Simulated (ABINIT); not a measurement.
# Quasiparticle gap of CsAuBr3 (I4/mmm) in ABINIT, part 3 of 3

Aim: the G0W0 gap of CsAuBr3 (I4/mmm) on LDA, step by step.

ABINIT 10.8.3; LDA and many-body steps on it, plane waves. Known limits of the many-body steps: not at the basis limit; d shell near the gap, gap tends to lie low; no spin-orbit coupling; coarse k mesh.

So far. Step 4 (Empty states on the mesh, 2×2×2 mesh, 255 bands): On this mesh the gap is 0.950 eV. The earlier step found 0.894 eV, so this mesh misses an edge. Step 5 (Screening, 2×2×2 mesh, 233 bands, screening to 89.8 eV): Local fields lower ε∞ by 17 %. On a Γ-centred mesh this coarse the value itself is usually too large, while a short band sum pulls it down.

## (6) Self-energy, 2×2×2 mesh, 233 bands, screening to 89.8 eV

The self-energy is evaluated for the states that the input lists, and the levels follow from it, in one-shot runs by the linearised quasiparticle equation.

This step: G0W0 on LDA, plane waves, norm-conserving pseudopotentials.

run.abi

```
acell 3*1.0 Angstrom
rprim 
  -3.879600000000 3.879600000000 5.653950000000
  3.879600000000 -3.879600000000 5.653950000000
  3.879600000000 3.879600000000 -5.653950000000
ntypat 3
znucl 55 79 35
natom 10
typat 1 1 2 2 3 3 3 3 3 3
xred 
  0.750000000000 0.250000000000 0.500000000000
  0.250000000000 0.750000000000 0.500000000000
  0.000000000000 0.000000000000 0.000000000000
  0.500000000000 0.500000000000 0.000000000000
  0.222000000000 0.222000000000 0.444000000000
  0.222000000000 0.778000000000 0.000000000000
  0.778000000000 0.778000000000 0.556000000000
  0.778000000000 0.222000000000 0.000000000000
  0.712200000000 0.712200000000 0.000000000000
  0.287800000000 0.287800000000 0.000000000000
pp_dirpath "pseudos"
pseudos "Cs.upf, Au.upf, Br.upf"
ecut 28
ngkpt 2 2 2
nshiftk 1
shiftk 0 0 0
kptopt 1
chksymbreak 0
istwfk *1
occopt 1
irdwfk 1
optdriver 4
nband 233
gwcalctyp 0
ecutsigx 28
symsigma 1
nkptgw 2
kptgw 
  0.5000000000 0.0000000000 0.0000000000
  0.0000000000 0.0000000000 0.0000000000
bdgw 
  48 51
  48 51
ecuteps 3.3
irdscr 1
ppmodel 1
indata_prefix "in"
outdata_prefix "out"
tmpdata_prefix "tmp"
```

On the command line:

```console
$ OMP_NUM_THREADS=1 mpirun -n 4 abinit run.abi > log
```

Numbers of over 12 decimals in the logs are rounded to 6 here.

The program printed:

```text
.Version 10.8.3 of ABINIT. v10.8.2 released Aug 2026.

 Symmetries : space group I4/m m m (#139); Bravais tI (body-center tetrag.)
[... echo of the input left out ...]
== DATASET  1 ==================================================================
-   mpi_nproc: 4, omp_nthreads: 1 (-1 if OMP is not activated)

--- !DatasetInfo
iteration_state: {dtset: 1, }
dimensions: {natom: 10, nkpt: 4, mband: 233, nsppol: 1, nspinor: 1, nspden: 1, mpw: 16300, }
cutoff_energies: {ecut:  28.0, pawecutdg:  -1.0, }
electrons: {nelect:   9.80000000E+01, charge:   0.00000000E+00, occopt:   1.00000000E+00, tsmear:   1.00000000E-02, }

 SIGMA: Calculation of the GW corrections

 Based on a program developped by R.W. Godby, V. Olevano, G. Onida, and L. Reining.
 Incorporated in ABINIT by V. Olevano, G.-M. Rignanese, and M. Torrent.
.Using double precision arithmetic ; gwpc =  8

[... cell and pseudopotentials left out ...]
--------------------------------------------------------------------------------

 ==== K-mesh for the wavefunctions ====
 Number of points in the irreducible wedge :     4
[... list of points left out ...]
 Together with 16 symmetry operations and time-reversal symmetry
 yields     8 points in the full Brillouin Zone.

 ==== Q-mesh for screening function ====
 Number of points in the irreducible wedge :     4
[... list of points left out ...]
 Together with 16 symmetry operations and time-reversal symmetry
 yields     8 points in the full Brillouin Zone.

 vcoul_init : cutoff-mode = AUXILIARY_FUNCTION
 q-points for optical limit:   1
     1)      0.000010    0.000020    0.000030
 setmesh: FFT mesh size selected  =   120x  120x  120
          total number of points  =      1728000

 Number of electrons calculated from density =   98.0000; Expected =   98.0000
 average of density, n =  0.042662
 r_s =    1.7754
 omega_plasma =   19.9240 [eV]

 === KS Band Gaps ===
  >>>> For spin  1
   Minimum direct gap =   0.9500 [eV], located at k-point      :   0.5000  0.0000  0.0000
   Fundamental gap    =   0.9500 [eV], Top of valence bands at :   0.5000  0.0000  0.0000
                                       Bottom of conduction at :   0.5000  0.0000  0.0000
 SIGMA fundamental parameters:
 PLASMON POLE MODEL  1
 number of plane-waves for SigmaX                16297
 number of plane-waves for SigmaC and W            641
 number of plane-waves for wavefunctions         16297
 number of bands                                   233
 number of independent spin polarizations            1
 number of spinorial components                      1
 number of k-points in IBZ                           4
 number of q-points in IBZ                           4
 number of symmetry operations                      16
 number of k-points in BZ                            8
 number of q-points in BZ                            8
 number of frequencies for dSigma/dE                 9
 frequency step for dSigma/dE [eV]                0.25
 number of omega for Sigma on real axis              0
 max omega for Sigma on real axis  [eV]           0.00
 zcut for avoiding poles [eV]                     0.10

 EPSILON^-1 parameters (SCR file):
 dimension of the eps^-1 matrix on file            641
 dimension of the eps^-1 matrix used               641
 number of plane-waves for wavefunctions         16297
 number of bands                                   233
 number of q-points in IBZ                           4
 number of frequencies                               2
 number of real frequencies                          1
 number of imag frequencies                          1

 matrix elements of self-energy operator (all in [eV])

 Perturbative Calculation

--- !SelfEnergy_ee
iteration_state: {dtset: 1, }
kpoint     : [   0.500,    0.000,    0.000, ]
spin       : 1
KS_gap     :    0.950
QP_gap     :    1.696
Delta_QP_KS:    0.746
data: !SigmaeeData |
     Band     E0 <VxcDFT>   SigX SigC(E0)      Z dSigC/dE  Sig(E)    E-E0       E
       48   1.429 -15.325 -18.836   3.452   0.743  -0.345 -15.368  -0.044   1.386
       49   1.889 -16.374 -18.623   2.680   0.779  -0.284 -16.038   0.336   2.225
       50   2.839 -16.176 -13.583  -1.212   0.783  -0.277 -15.095   1.081   3.921
       51   5.551 -12.920  -8.471  -2.860   0.807  -0.240 -11.638   1.282   6.833

--- !SelfEnergy_ee
iteration_state: {dtset: 1, }
kpoint     : [   0.000,    0.000,    0.000, ]
spin       : 1
KS_gap     :    2.153
QP_gap     :    3.477
Delta_QP_KS:    1.325
data: !SigmaeeData |
     Band     E0 <VxcDFT>   SigX SigC(E0)      Z dSigC/dE  Sig(E)    E-E0       E
       48   1.569 -14.464 -17.937   3.311   0.764  -0.310 -14.588  -0.124   1.445
       49   1.569 -14.464 -17.937   3.311   0.764  -0.310 -14.588  -0.124   1.445
       50   3.722 -17.770 -15.016  -1.257   0.802  -0.246 -16.569   1.201   4.923
       51   4.837 -14.850 -11.061  -2.206   0.795  -0.258 -13.592   1.257   6.094

== END DATASET(S) ==============================================================
================================================================================

 -outvars: echo values of variables after computation  --------
           etotal      0.0000000000E+00
            nband         233
             nkpt           4
          spgroup         139
 [... the other variables as echoed above ...]

 Calculation completed.
```

Wall time 87 s (4 MPI ranks of Arm Neoverse V1, shared host); peak memory 8.3 GiB; 5.8 min of CPU time.

Numbers from this step:

```yaml
g0w0_gap_on_the_points_computed: 1.696 eV
starting_gap_on_the_mesh: 0.9502 eV
k_of_the_valence_top: 0.5, 0, 0
k_of_the_conduction_bottom: 0.5, 0, 0
z_at_the_valence_top: 0.779
z_at_the_conduction_bottom: 0.783
least_direct_g0w0_gap_on_the_computed_points: 1.696 eV
```

The gap on the mesh goes from 0.95 eV to 1.70 eV, a correction of +0.75 eV. The start differs from the 0.89 eV found before because the two sample other k points.

Limits: finite bands, cutoff and mesh; d shell near the gap, gap tends to lie low; no spin-orbit coupling; coarse k mesh. v1 is the top filled band, c1 the lowest empty one. The levels before and after the correction (eV, zero at the valence-band top of each column):

|  | conduction bottom | valence top |
| --- | --- | --- |
| Kohn-Sham | 0.95 | 0.00 |
| G0W0 | 1.70 | 0.00 |

|  | level | energy (eV) |
| --- | --- | --- |
| Kohn-Sham | (0.5 0 0) v2 | -0.460 |
| Kohn-Sham | (0.5 0 0) v1 | 0.000 |
| Kohn-Sham | (0.5 0 0) c1 | 0.950 |
| Kohn-Sham | (0.5 0 0) c2 | 3.662 |
| G0W0 | (0.5 0 0) v2 | -0.839 |
| G0W0 | (0.5 0 0) v1 | 0.000 |
| G0W0 | (0.5 0 0) c1 | 1.696 |
| G0W0 | (0.5 0 0) c2 | 4.608 |

## (7) Where the time went

Times are wall times on 4 MPI ranks of Arm Neoverse V1, shared host, good to a factor of about two.

| step | time | share | memory (GiB) |
| --- | --- | --- | --- |
| ground state | 5.6 min | 20 % | 0.78 |
| bands along the symmetry lines | 6.7 min | 24 % | 0.86 |
| empty states on the mesh | 5.2 min | 18 % | 0.72 |
| screening | 9.2 min | 33 % | 11 |
| self-energy | 87 s | 5 % | 8.3 |

## (8) Summary of results

```yaml
lda_gap: 0.88 eV, direct
g0w0_gap_on_the_mesh: 1.70 eV
g0w0_gap_over_the_zone_rigid_shift: 1.63 eV
gw_settings: 2×2×2 mesh, 233 bands, screening to 89.8 eV, Godby-Needs plasmon pole
known_limits: not at the basis limit; d shell near the gap, gap tends to lie low; no spin-orbit coupling; coarse k mesh
```

**Reading.** G0W0 moves the gap on the mesh from 0.95 eV to 1.70 eV (+0.75 eV), with Z of 0.78 and 0.78 at the edges. The mesh misses the band edges by 0.07 eV in all; a rigid shift gives 1.63 eV for the zone. Local fields lower the RPA ε∞ on this mesh from 25.75 to 21.26; a Γ-centred mesh this coarse tends to raise both, most where the direct gap is narrow, while a short band sum lowers them. Only 2 of the mesh's irreducible points were corrected, so a valley elsewhere could overtake. Bands and cutoff are finite, so the gap is not at the basis limit. The miss can reach some tenths of an eV and take either sign; the mesh is an error of its own. In the G0W0 run levels were corrected at 2 k points alone, so a gap called «on the mesh» is the least over those, and an edge elsewhere would be missed. A denser mesh or path gives a starting gap of 0.88 eV: the GW mesh misses a band edge, so its gaps are not the fundamental one. The 2×2×2 mesh is coarse for this cell, which bears on the long-range parts of exchange and screening. A d shell, filled or nearly so, lies near the gap. One-shot GW converges very slowly in bands there, not always from below, and on a semilocal start the gap tends to come out low; starts rich in exact exchange can overshoot instead. The many-body steps are scalar-relativistic: spin-orbit coupling is not in them.

[Paths, hosts, dates, memory and timing lines, banners, echoed tables and standing remarks are left out of the program output.]

[Logs are printed without paths, hosts, clocks, repeated set-up lines and the standing remarks that a program may print on its own settings, such as how far it seeks lower states.]

[Runs of the session that timed out or met a known fault of the program may be left out.]

[Hosts, paths, dates, database ids (printed as entryN), source tags and the programs' standing remarks are cut or masked in the printed files.]

[G0W0 gaps are taken among the corrected bands and points alone; a level outside them can change the order at an edge.]

[Where the unnamed code stands beside ABINIT at settings called matched, ABINIT's density can come from a denser mesh and the files from another edition; pairs whose starting gaps differed by over 0.03 eV were left out, so agreement reads better than it is.]
